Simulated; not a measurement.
## Optical response of BaZnSbF

What colour and refractive index does BaZnSbF have at this level of theory?

Main program and level: unnamed code; DFT, PBE, plane-wave PAW, default files, scalar-relativistic, independent-particle optical response without local fields.

**1. The structure**

It takes space group P4/nmm (No. 129, tetragonal). Conventional cell: a = 4.438 Å, b = 4.438 Å, c = 9.779 Å, α = 90.00°, β = 90.00°, γ = 90.00°. Nearest to Ba lie 4 F at 2.66 Å. Sb has 4 Zn at 2.75 Å nearest. Nearest to Zn lie 4 Sb at 2.75 Å. Nearest to F lie 4 Ba at 2.66 Å. Farther neighbours and most contacts between anions are not listed.

**2. Ground state and bands**

First the ground state: is it a metal or has it a gap?

This step: DFT, PBE, plane-wave PAW, default files, scalar-relativistic, ground state.

File input.yaml:

```yaml
crystal:
  lattice:
    - [4.43835, 0.0, 0.0]
    - [0.0, 4.43835, 0.0]
    - [0.0, 0.0, 9.77891]
  atoms:
    - { symbol: Ba, position: [0.5, 0.0, 0.64921] }
    - { symbol: Ba, position: [0.0, 0.5, 0.35079] }
    - { symbol: Sb, position: [0.0, 0.5, 0.83396] }
    - { symbol: Sb, position: [0.5, 0.0, 0.16604] }
    - { symbol: Zn, position: [0.0, 0.0, 0.0] }
    - { symbol: Zn, position: [0.5, 0.5, 0.0] }
    - { symbol: F, position: [0.0, 0.0, 0.5] }
    - { symbol: F, position: [0.5, 0.5, 0.5] }
kpoints:
  mp_grid: { grid: [5, 5, 3] }
  band_path:
    path:
      - [[0.0, 0.0, 0.0], [0.0, 0.5, 0.0], [0.5, 0.5, 0.0], [0.0, 0.0, 0.0], [0.0, 0.0, 0.5], [0.0, 0.5, 0.5], [0.5, 0.5, 0.5], [0.0, 0.0, 0.5]]
      - [[0.0, 0.5, 0.0], [0.0, 0.5, 0.5]]
      - [[0.5, 0.5, 0.0], [0.5, 0.5, 0.5]]
    npoints: 6
scf:
  occupations: { method: fermi_dirac, width: 0.05 }
  n_extra_bands: 12
hamiltonian:
  xc: pbe
  pseudopotentials: { kind: paw }
output:
  forces: true
  stress: true
  populations: true
  write_bands: true
  write_density: true
  write_potential: true
  elf: true
  volumetric_format: npy
```

Started as:

```sh
$ dft run input.yaml --threads 4 --pin off --max-ram 8192MiB --backend cpu --events-out ev --progress --plain --runs-dir out
```

Numbers of over 12 decimals in the logs are rounded to 6 here.

Output:

```text
scf.n_extra_bands = 12 over 44 filled bands (N_el = 88.0): the run solves 56 bands
Engine: dft, aarch64-unknown-linux-gnu
Pseudopotentials: kind: paw
Pseudopotential: Ba, paw, valence charge 10, recommended cutoff 420 eV (normal), Ba.paw
Pseudopotential: Sb, paw, valence charge 15, recommended cutoff 420 eV (normal), Sb.paw
Pseudopotential: Zn, paw, valence charge 12, recommended cutoff 420 eV (normal), Zn.paw
Pseudopotential: F, paw, valence charge 7, recommended cutoff 420 eV (normal), F.paw
Functional definition: PBE
  parameter kappa = 0.804
  parameter beta = 0.066725
  exchange = pbe_x(kappa = kappa, mu = beta*pi^2/3)
  correlation = pbe_c(beta = beta)
Crystal: 8 atoms, lattice volume = 192.634 Å³
Basis set: ecut = 420 eV, 3809 PW (Γ), exchange–correlation on 60×60×144 points (8 copies of the dense FFT grid, shifted against one another)
Bands: 56, of which v1, the nominal top of the filled ones, is band 44 counted from 1 (43 counted from 0)
Symmetry: 16 space group operations
Space group: P4/nmm (ITA 129), of the structure as read, at distance tolerance 5.8e-5 Å
k-points: 12 of 75
Non-local potential: Ba, projectors of the file, l = 0: 3, l = 1: 2, l = 2: 2, l = 3: 2
Non-local potential: Sb, projectors of the file, l = 0: 2, l = 1: 2, l = 2: 2, l = 3: 2
Non-local potential: Zn, projectors of the file, l = 0: 2, l = 1: 2, l = 2: 3, l = 3: 1
Non-local potential: F, projectors of the file, l = 0: 2, l = 1: 2, l = 2: 1
PAW form: soft (Blöchl's): semilocal exchange-correlation on the pseudo side does not see the compensation charge
PAW one-centre angular grid: Ba, 194 points (default); XC on 64 Gauss nodes
PAW one-centre angular grid: Sb, 590 points (default); XC on 64 Gauss nodes
PAW one-centre angular grid: Zn, 590 points (default); XC on 64 Gauss nodes
PAW one-centre angular grid: F, 110 points (default); XC on 64 Gauss nodes
Initial density: superposition of atomic densities (neutral atoms: chi_scale 0, normalization atom), corrected by the library's trained network
Initial wavefunctions: pseudopotential atomic-orbital guess
Functional: x = pbe(κ = 0.804, μ = 0.219515), c = pbe(β = 0.066725)
SCF iter   1: F=—  HF=-33131.727834 eV  |F-HF|=—  |Δ(HF+E_count)|=         —  Δρ=1.55e-3  dr2=4.77e-3  ethr=1.77e-3  ⟨swp⟩=8.9  Hψ=3415  notcnv=0  defer=8
preconditioner: auto → Resta (q_TF=auto, 2.394 Å⁻¹)  ε∞=4.6  [insulator: Δε(μ)=0.564 eV  Ē_g=10.859 eV  σ=0.050 eV  W_gap=0.57  n_scr=54 (ndim 8)  ℏωp=20.7 eV  f_vac=0.009  D(μ)=1.09/eV (n_scr^D=2)  ε∞_Penn≈4.6]
SCF iter   2: F=—  HF=-33131.729055 eV  |F-HF|=—  |Δ(HF+E_count)|=   1.22e-3  Δρ=1.17e-3  dr2=2.52e-3  ethr=5.42e-6  ⟨swp⟩=2.1  Hψ=1307  notcnv=0  defer=22
SCF iter   3: F=—  HF=-33131.729255 eV  |F-HF|=—  |Δ(HF+E_count)|=   2.00e-4  Δρ=5.85e-4  dr2=6.91e-4  ethr=2.87e-6  ⟨swp⟩=2.2  Hψ=949  notcnv=0  defer=22
SCF iter   4: F=—  HF=-33131.729481 eV  |F-HF|=—  |Δ(HF+E_count)|=   2.26e-4  Δρ=1.77e-4  dr2=6.14e-5  ethr=7.85e-7  ⟨swp⟩=2.2  Hψ=951  notcnv=0  defer=22
SCF iter   5: F=—  HF=-33131.729655 eV  |F-HF|=—  |Δ(HF+E_count)|=   1.74e-4  Δρ=1.24e-4  dr2=2.31e-5  ethr=6.98e-8  ⟨swp⟩=2.0  Hψ=1131  notcnv=0  defer=22
SCF iter   6: F=—  HF=-33131.729654 eV  |F-HF|=—  |Δ(HF+E_count)|=   1.53e-7  Δρ=6.05e-5  dr2=5.09e-6  ethr=2.62e-8  ⟨swp⟩=2.1  Hψ=971  notcnv=0  defer=22
SCF iter   7: F=—  HF=-33131.729653 eV  |F-HF|=—  |Δ(HF+E_count)|=   1.30e-6  Δρ=1.58e-5  dr2=4.77e-7  ethr=5.78e-9  ⟨swp⟩=2.2  Hψ=949  notcnv=0  defer=22
SCF iter   8: F=-33131.729654 eV  HF=-33131.729654 eV  |F-HF|=2.27e-8  |Δ(HF+E_count)|=   3.75e-7  Δρ=3.22e-6  dr2=2.18e-8  ethr=1.14e-10  ⟨swp⟩=13.1  Hψ=5570  notcnv=0
SCF 1 converged in 8 iterations: F = -33131.729654 eV  dr2 = 2.18e-8
  greatest PAW one-centre occupation: 0.995 electrons in one spin orbital (limit 2), on the Sb atom at site 3 (counted from 0), in its partial waves of l = 2
NSCF: frozen V_eff on 57 k-points
SCF converged after 8 iterations
Free energy (F): -33131.729654 eV
Harris-Foulkes:  -33131.729654 eV  (|F-HF|=2.27e-8)
Internal energy: -33131.720967 eV  (E = F + TS)
E sigma→0 (E₀):  -33131.725310 eV
Entropy (-TS):   -0.008687 eV (-1.086 meV/atom)
Fermi energy:    9.202097 eV
--- Per-component energies (eV) ---
  E_band       = -402.374980
  E_kinetic    = 1430.676112
  E_local      = -9449.890116  (includes V_loc(G=0)·N_el)
  E_nonlocal   = 2212.688249
  E_hartree    = 4085.020906
  E_xc         = -1050.467104
  E_vxc        = -776.806363  (∫ρ·V_xc dr)
  E_paw        = -23660.261310  (= ΣΔE_a)
  E_vpaw       = -1989.091567  (= ΣTr[D̂ρ^β])
  E_aug_tail   = 0.003409  (compensation charges beyond the density's cutoff)
  E_ewald      = -6699.491114
  E_smearing   = -0.008687  (= −TS)
  E_closure    = 0.000000  (closes the sum)
  Σ components = -33131.729654   (vs F -33131.729654, Δ=0.00e0)
--- Forces (eV/Å), atoms counted from 1 ---
  atom   1  Ba     0.00000000     0.00000000     0.14498546
  atom   2  Ba     0.00000000     0.00000000    -0.14498546
  atom   3  Sb     0.00000000     0.00000000    -0.12652866
  atom   4  Sb     0.00000000     0.00000000     0.12652866
  atom   5  Zn     0.00000000     0.00000000     0.00000000
  atom   6  Zn     0.00000000     0.00000000     0.00000000
  atom   7  F      0.00000000     0.00000000     0.00000000
  atom   8  F      0.00000000     0.00000000    -0.00000000
  max |Σ_I F_I| component: 2.78e-17 eV/Å
--- Stress (GPa, compression-positive) ---
        1.562078       0.000000       0.000000
        0.000000       1.562078       0.000000
        0.000000       0.000000       1.149592
  P = ⅓ Tr σ = 1.4246 GPa (14.246 kbar)
--- Band table (eV; the first three rows and the last of 12) ---
  k-point 0: bands = [... 40 lower, 7.1735, 8.3736, 8.7350, 9.1886, 9.1886, 10.5004, 11.1479, 11.2261, ... 8 higher]
  k-point 1: bands = [... 40 lower, 7.1788, 8.1278, 8.7719, 9.1762, 9.1762, 10.5709, 10.7709, 11.7738, ... 8 higher]
  k-point 2: bands = [... 40 lower, 7.4166, 7.9410, 8.3723, 9.0678, 9.7579, 11.3352, 11.4259, 11.8383, ... 8 higher]
  k-point 11: bands = [... 40 lower, 6.2842, 6.7551, 6.9306, 7.1976, 11.1013, 11.1644, 11.3125, 11.3802, ... 8 higher]
--- Löwdin populations: 8 sites ---
  site symbol       q [e]
     0     Ba      8.3157
     1     Ba      8.3157
     2     Sb     16.4775
     3     Sb     16.4775
     4     Zn     10.9157
     5     Zn     10.9157
     6      F      7.7805
     7      F      7.7805
  spilling = 0.011608 (of n_electrons = 88.000000)
```

The job ended after 9.7 s (4 threads of Arm Neoverse V1, shared host; peak memory 0.76 GiB; 36 s of CPU time).

Read-outs, printed or worked out from the files:

- free energy: -33131.7297 eV
- Fermi energy: 9.202 eV
- electrons: 88
- symmetry operations: 16
- pressure: 1.425 GPa
- volume: 192.6 Å³
- gap on the path: 0 eV

There are states at the Fermi level within the smearing, so the occupations stay smeared and the carriers get a Drude term. The cell is left with a pressure of 1.4 GPa and forces up to 0.14 eV/Å, as it stands unrelaxed at this level.

Electronic bands along the path, in eV, zero at the Fermi level; # counts the bands kept:

| point | #21 | #22 | #23 | #24 | #25 | #26 | #27 | #28 |
| --- | --- | --- | --- | --- | --- | --- | --- | --- |
| Γ | -2.03 | -0.83 | -0.47 | -0.01 | -0.01 | 1.30 | 1.95 | 2.02 |
| halfway | -1.66 | -1.53 | -0.85 | -0.21 | 0.75 | 2.03 | 2.24 | 3.07 |
| X | -1.41 | -1.41 | -0.84 | -0.84 | 1.49 | 1.49 | 2.28 | 2.28 |
| halfway | -2.33 | -2.33 | -1.72 | -1.72 | 1.86 | 1.86 | 2.21 | 2.21 |
| M | -2.60 | -2.60 | -2.51 | -2.51 | 1.74 | 1.74 | 1.87 | 1.87 |
| halfway | -2.94 | -1.70 | -1.41 | -1.13 | 2.10 | 2.16 | 2.29 | 2.37 |
| Γ | -2.03 | -0.83 | -0.47 | -0.01 | -0.01 | 1.30 | 1.95 | 2.02 |
| halfway | -2.02 | -0.99 | -0.44 | -0.02 | -0.02 | 1.33 | 1.67 | 2.40 |
| Z | -2.02 | -1.16 | -0.42 | -0.03 | -0.03 | 1.43 | 1.48 | 2.67 |
| halfway | -1.64 | -1.33 | -0.82 | -0.23 | 0.77 | 1.96 | 2.14 | 3.08 |
| R | -1.32 | -1.32 | -0.83 | -0.83 | 1.53 | 1.53 | 2.33 | 2.33 |
| halfway | -2.33 | -2.33 | -1.77 | -1.77 | 1.93 | 1.93 | 2.49 | 2.49 |
| A | -2.60 | -2.60 | -2.50 | -2.50 | 1.91 | 1.91 | 2.14 | 2.14 |
| halfway | -3.01 | -1.71 | -1.33 | -1.06 | 2.19 | 2.21 | 2.41 | 3.04 |
| Z | -2.02 | -1.16 | -0.42 | -0.03 | -0.03 | 1.43 | 1.48 | 2.67 |
| jump to X | -1.41 | -1.41 | -0.84 | -0.84 | 1.49 | 1.49 | 2.28 | 2.28 |
| halfway | -1.36 | -1.36 | -0.84 | -0.84 | 1.50 | 1.50 | 2.32 | 2.32 |
| R | -1.32 | -1.32 | -0.83 | -0.83 | 1.53 | 1.53 | 2.33 | 2.33 |
| jump to M | -2.60 | -2.60 | -2.51 | -2.51 | 1.74 | 1.74 | 1.87 | 1.87 |
| halfway | -2.60 | -2.60 | -2.50 | -2.50 | 1.89 | 1.89 | 1.91 | 1.91 |
| A | -2.60 | -2.60 | -2.50 | -2.50 | 1.91 | 1.91 | 2.14 | 2.14 |

Electrostatic potential energy in the ac plane at fractional y = 0.000, with atoms of Ba and Sb and Zn and F within 0.2 Å of it. With pseudopotentials it is smooth inside the atoms' cores, unlike the true potential.

Values in eV, 24 rows by 14 columns, each cell a mean:
```
-32 -27 -14   5  10  12  12  12  12  11   9  -2 -20 -30
-16 -10   1   9  11  12  12  12  12  12  10   7  -3 -13
  6   8  10  11  11  12  12  12  12  12  11  10   9   7
 11  11  11  11  11  10  10  10  10  11  11  11  11  11
 12  12  11  10   9   8   6   6   7   8  10  11  12  12
 12  11  10   8   5  -1  -6  -7  -4   2   6   9  11  11
 11  10   9   4  -5 -18 -25 -27 -23 -13  -1   7   9  11
 11  10   7   0 -15 -29 -33 -33 -32 -24 -10   4   9  10
 11  10   7  -1 -17 -30 -33 -33 -33 -26 -11   4   9  11
  9  10   9   3  -9 -23 -29 -30 -28 -18  -4   6   9  10
-19  -8   7   7   2  -6 -13 -15 -11  -3   5   9   3 -14
-33 -28  -1  10   8   6   4   3   5   7   9   9 -13 -32
-31 -21   4  11  11  10   9   9  10  10  11  11  -6 -27
 -1   6  11  12  12  11  11  11  11  12  12  12  10   2
 11  11  12  12  12  12  12  12  12  12  12  12  12  11
 11  11  11  12  12  12  12  12  12  12  12  12  11  11
 11  11  11  11  11   9   8   8   9  10  11  11  11  11
 11  11  11  10   6  -1  -7  -8  -5   2   8  11  11  11
 12  12  11   7  -3 -14 -17 -17 -16 -11   1   9  11  12
 12  12  10   4 -10 -17 -16 -15 -17 -16  -5   8  11  12
 10  10   9   4  -8 -17 -17 -16 -17 -15  -3   8  10  10
 -3   1   6   7   1 -10 -15 -16 -14  -6   4   7   5  -1
-26 -20  -7   6   7   5   1   0   2   6   7   2 -13 -23
-33 -30 -17   3   9  10  10  10  10  10   8  -5 -23 -33
```
Atoms in or near the plane, at fractional coordinates: Ba at (0.50, 0.65), Sb at (0.50, 0.17), Zn at (0.00, 0.00), F at (0.00, 0.50).

Valence density in the ac plane at fractional y = 0.000, with atoms of Ba and Sb and Zn and F within 0.2 Å of it. It is the smooth field of the valence electrons, not physical close to the nuclei.

Ten steps, logarithmic in the rise over the least value, from '0' (0 e/Å³) to '9' (32 e/Å³), each cell a mean:
```
86210000000147
32100000000012
10000000000000
00000000000000
00000000000000
00000122110000
00002333321000
00012322332000
00012321232100
11012333331011
54211222211134
76310000000147
75200000000146
32100000000013
00000000000000
00000000000000
00000011100000
00001122211000
00012356421000
00012588742100
00012477632100
11111234321111
54211111111125
97310000000258
```
Atoms in or near the plane, at fractional coordinates: Ba at (0.50, 0.65), Sb at (0.50, 0.17), Zn at (0.00, 0.00), F at (0.00, 0.50).

(Continued in part 2 of 2.)

[Logs are printed without paths, hosts, clocks, repeated set-up lines and the standing remarks that a program may print on its own settings, such as how far it seeks lower states.]

[Hosts, paths, dates, database ids (printed as entryN), source tags and the programs' standing remarks are cut or masked in the printed files.]
